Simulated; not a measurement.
## The false plateau in GW convergence: VBiO4 (I4_1/a)

Aim: vary empty bands and screening cutoff apart and together in G0W0 on VBiO4 (I4_1/a).

Method: G0W0 on PBE, plane waves, PAW; PAW set soft_1.

This is a report of a sequence of runs, with most program output left out.

## Step 1: The starting structure

The structure is tetragonal, space group I4_1/a (No. 88). Conventional cell: a = 5.122 Å, b = 5.122 Å, c = 11.592 Å, α = 90.00°, β = 90.00°, γ = 90.00°. Nearest to V lie 4 O at 1.73 Å. Nearest to Bi lie 8 O at 2.42 to 2.47 Å. O has 1 V at 1.73 Å and 2 Bi at 2.42 to 2.47 Å nearest. Farther neighbours and most contacts between anions are not listed.

The cell and positions are those that the Materials Project relaxed with its own functionals (PBE, PBE+U or r2SCAN), kept fixed. Spin-orbit coupling is left out unless a step names it.

## Step 2: 122 empty bands, screening to 50 eV

G0W0 replaces the xc potential by the self-energy, built once from these orbitals. Only a window of levels is corrected, while the sums run over the empty bands that the input names. This step takes PAW set soft_1 files.

Input file input.yaml:

```yaml
crystal:
  lattice:
    - [-2.56105292, 2.56105292, 5.7960647]
    - [2.56105292, -2.56105292, 5.7960647]
    - [2.56105292, 2.56105292, -5.7960647]
  atoms:
    - { symbol: V, position: [0.5, 0.5, 0.0] }
    - { symbol: V, position: [0.25, 0.75, 0.5] }
    - { symbol: Bi, position: [0.0, 0.0, 0.0] }
    - { symbol: Bi, position: [0.75, 0.25, 0.5] }
    - { symbol: O, position: [0.17085109, 0.56190276, 0.89100626] }
    - { symbol: O, position: [0.31190276, 0.9208965, 0.89105167] }
    - { symbol: O, position: [0.02984483, 0.42085109, 0.10894833] }
    - { symbol: O, position: [0.6708965, 0.27984483, 0.10899374] }
    - { symbol: O, position: [0.0791035, 0.97015517, 0.39100626] }
    - { symbol: O, position: [0.72015517, 0.82914891, 0.39105167] }
    - { symbol: O, position: [0.57914891, 0.68809724, 0.60899374] }
    - { symbol: O, position: [0.43809724, 0.3291035, 0.60894833] }
kpoints:
  mp_grid: { grid: [4, 4, 4] }
hamiltonian:
  xc: pbe
  pseudopotentials: { kind: paw, paw: { folder: soft_1 } }
scf:
  occupations: { method: fixed }
gw:
  n_empty_bands: 122
  ecut_chi: 50
  qp_bands: [v4, c4]
  qp_kpoints: band_edges
  screening: { model: contour_deformation }
```

On the command line:

```console
dft run input.yaml --threads 3 --pin off --max-ram 92160MiB --backend cuda --events-out ev --progress --plain --runs-dir out --devices 1 --max-vram 13GiB
```

It took 28 s on 1 × NVIDIA H100 80GB HBM3 (shared by 6 runs) with 3 threads of AMD EPYC 7R13 (Zen 3), shared host; peak memory 1.3 GiB; 44 s of CPU time.

Numbers from this step:

| Property | Result |
| --- | --- |
| bands summed | 174 |
| RPA ε∞ on this mesh (eigenvalues) | 6.187, 7.397, 7.397 |
| plane waves in the screening matrix | 107 |
| q-points in the mesh | 64 |
| G0W0 gap on the mesh | 3.653 eV |
| k of the valence top | 0.25, -0.25, 0.25 |
| k of the conduction bottom | 0, -0.5, 0 |
| starting gap on the mesh | 2.217 eV |
| Z at the valence top | 0.7461 |
| Z at the conduction bottom | 0.7265 |
| least direct G0W0 gap on the computed points | 3.654 eV |

The gap on the mesh goes from 2.22 eV to 3.65 eV, a correction of +1.44 eV. Between the two edge states, bare exchange in place of the xc potential would open the gap by 10.42 eV, and correlation takes back 9.00 eV.

## Step 3: 634 empty bands, screening to 50 eV

input.yaml: that of step 2 with these lines changed.

```diff
@@ -26,3 +26,3 @@
 gw:
-  n_empty_bands: 122
+  n_empty_bands: 634
   ecut_chi: 50
```

It took 37 s on 1 × NVIDIA H100 80GB HBM3 (shared by 6 runs) with 3 threads; peak memory 2 GiB.

Numbers from this step:

| Quantity | Value |
| --- | --- |
| bands summed | 686 |
| RPA ε∞ on this mesh (eigenvalues) | 6.200, 7.414, 7.414 |
| plane waves in the screening matrix | 107 |
| G0W0 gap on the mesh | 3.648 eV |
| k of the valence top | 0.25, -0.25, 0.25 |
| k of the conduction bottom | 0, -0.5, 0 |
| starting gap on the mesh | 2.217 eV |
| least direct G0W0 gap on the computed points | 3.649 eV |

Against the run with 4×4×4 mesh, 122 empty bands, screening to 50 eV, PAW set soft_1 files, the gap moves by −0.005 eV.

## Step 4: 345 empty bands, screening to 100 eV

Another rung: the empty bands reach about as high as the screening cutoff, so the two stay in balance.

input.yaml: that of step 3 with these lines changed.

```diff
@@ -26,4 +26,4 @@
 gw:
-  n_empty_bands: 634
-  ecut_chi: 50
+  n_empty_bands: 345
+  ecut_chi: 100
   qp_bands: [v4, c4]
```

Wall time 72 s (1 × NVIDIA H100 80GB HBM3 (shared by 6 runs) with 3 threads); peak memory 1.7 GiB.

The G0W0 gap on the mesh is 3.494 eV.

## Step 5: 1794 empty bands, screening to 100 eV

input.yaml: that of step 4 with these lines changed.

```diff
@@ -26,3 +26,3 @@
 gw:
-  n_empty_bands: 345
+  n_empty_bands: 1794
   ecut_chi: 100
```

Wall time 5.2 min (1 × NVIDIA H100 80GB HBM3 (shared by 6 runs) with 3 threads); peak memory 5 GiB.

The G0W0 gap on the mesh is 3.490 eV.

## Step 6: 122 empty bands, screening to 150 eV

input.yaml: that of step 5 with these lines changed.

```diff
@@ -26,4 +26,4 @@
 gw:
-  n_empty_bands: 1794
-  ecut_chi: 100
+  n_empty_bands: 122
+  ecut_chi: 150
   qp_bands: [v4, c4]
```

The job ended after 14 s (1 × NVIDIA H100 80GB HBM3 (shared by 6 runs) with 3 threads; peak memory 1.9 GiB; 26 s of CPU time).

The G0W0 gap on the mesh is 3.482 eV.

## Step 7: 634 empty bands, screening to 150 eV

input.yaml: that of step 6 with these lines changed.

```diff
@@ -26,3 +26,3 @@
 gw:
-  n_empty_bands: 122
+  n_empty_bands: 634
   ecut_chi: 150
```

Wall time 2.4 min (1 × NVIDIA H100 80GB HBM3 (shared by 6 runs) with 3 threads); peak memory 2.6 GiB; 4 min of CPU time.

The G0W0 gap on the mesh is 3.532 eV.

## Step 8: 1126 empty bands, screening to 220 eV

input.yaml: that of step 7 with these lines changed.

```diff
@@ -26,4 +26,4 @@
 gw:
-  n_empty_bands: 634
-  ecut_chi: 150
+  n_empty_bands: 1126
+  ecut_chi: 220
   qp_bands: [v4, c4]
```

The job ended after 2.8 min (1 × NVIDIA H100 80GB HBM3 (shared by 6 runs) with 3 threads; peak memory 4.8 GiB).

The G0W0 gap on the mesh is 3.586 eV.

## Step 9: 345 empty bands, screening to 300 eV

input.yaml: that of step 8 with these lines changed.

```diff
@@ -26,4 +26,4 @@
 gw:
-  n_empty_bands: 1126
-  ecut_chi: 220
+  n_empty_bands: 345
+  ecut_chi: 300
   qp_bands: [v4, c4]
```

It took 53 s on 1 × NVIDIA H100 80GB HBM3 (shared by 6 runs) with 3 threads; peak memory 6.9 GiB.

The G0W0 gap on the mesh is 3.514 eV.

## Step 10: The grid

Start PBE, 4×4×4 mesh. Times are wall times on 1 × NVIDIA H100 80GB HBM3 (shared by 6 runs) with 3 threads of AMD EPYC 7R13 (Zen 3), shared host, good to a factor of about two.

```
cutoff (eV)  plane waves at q = 0  bands summed  gap (eV)  Σc valence (eV)  Σc conduction (eV)     time
         50                   107           174     3.653             3.56               -5.44     28 s
         50                   107           686     3.648             3.29               -5.71     37 s
        100                   353           397     3.494             3.36               -5.89     72 s
        100                   353          1846     3.490             3.17               -6.08  5.2 min
        150                   615           174     3.482             3.62               -5.54     14 s
        150                   615           686     3.532             3.13               -6.08  2.4 min
        220                  1115          1178     3.586             2.96               -6.20  2.8 min
        300                  1761           397     3.514             3.22               -5.91     53 s
```

## Step 11: Summary of results

- 174 bands, 50 eV: 3.653 eV
- 686 bands, 50 eV: 3.648 eV
- 397 bands, 100 eV: 3.494 eV
- 1846 bands, 100 eV: 3.490 eV
- 174 bands, 150 eV: 3.482 eV
- 686 bands, 150 eV: 3.532 eV
- 1178 bands, 220 eV: 3.586 eV
- 397 bands, 300 eV: 3.514 eV
- estimated limit along the diagonal: 3.66 eV
- mesh and start: 4×4×4, PBE

**Reading.** At 50 eV, going from 174 to 686 bands moves the gap by −0.01 eV. At 100 eV, going from 397 to 1846 bands moves the gap by −0.004 eV. At 150 eV, going from 174 to 686 bands moves the gap by +0.05 eV. At 174 bands, raising the cutoff from 50 to 150 eV moves it by −0.17 eV. At 686 bands, raising the cutoff from 50 to 150 eV moves it by −0.12 eV. At 397 bands, raising the cutoff from 100 to 300 eV moves it by +0.02 eV. Along the diagonal, where both rise together, the two highest rungs point to 3.66 eV. The 4×4×4 mesh misses a band edge: on 6×6×6 the PBE gap is 2.11 eV, so these values are not the fundamental gap, which lies some 0.11 eV lower. A low cutoff hides what high bands add, so a band series at one cutoff can look settled before the gap is. Where an edge is built on 6p states of lead, bismuth or thallium, scalar-relativistic gaps usually stand too wide, by a few tenths to over one eV. The runs have no spin polarisation. For a closed low-spin shell that is the natural state; where a d or f shell is open it is a constraint, and the gap is then not the crystal's own. With d states at the gap, one-shot GW leans hard on its start. The many-body steps are scalar-relativistic: spin-orbit coupling is not in them.

[Paths, hosts, dates, memory and timing lines, banners, echoed tables and standing remarks are left out of the program output.]

[Logs are printed without paths, hosts, clocks, repeated set-up lines and the standing remarks that a program may print on its own settings, such as how far it seeks lower states.]

[Runs of the session that timed out or met a known fault of the program may be left out.]

[Cells called generated may have been cut or substituted from an entry of the Crystallography Open Database or the Materials Project.]

[Hosts, paths, dates, database ids (printed as entryN), source tags and the programs' standing remarks are cut or masked in the printed files.]
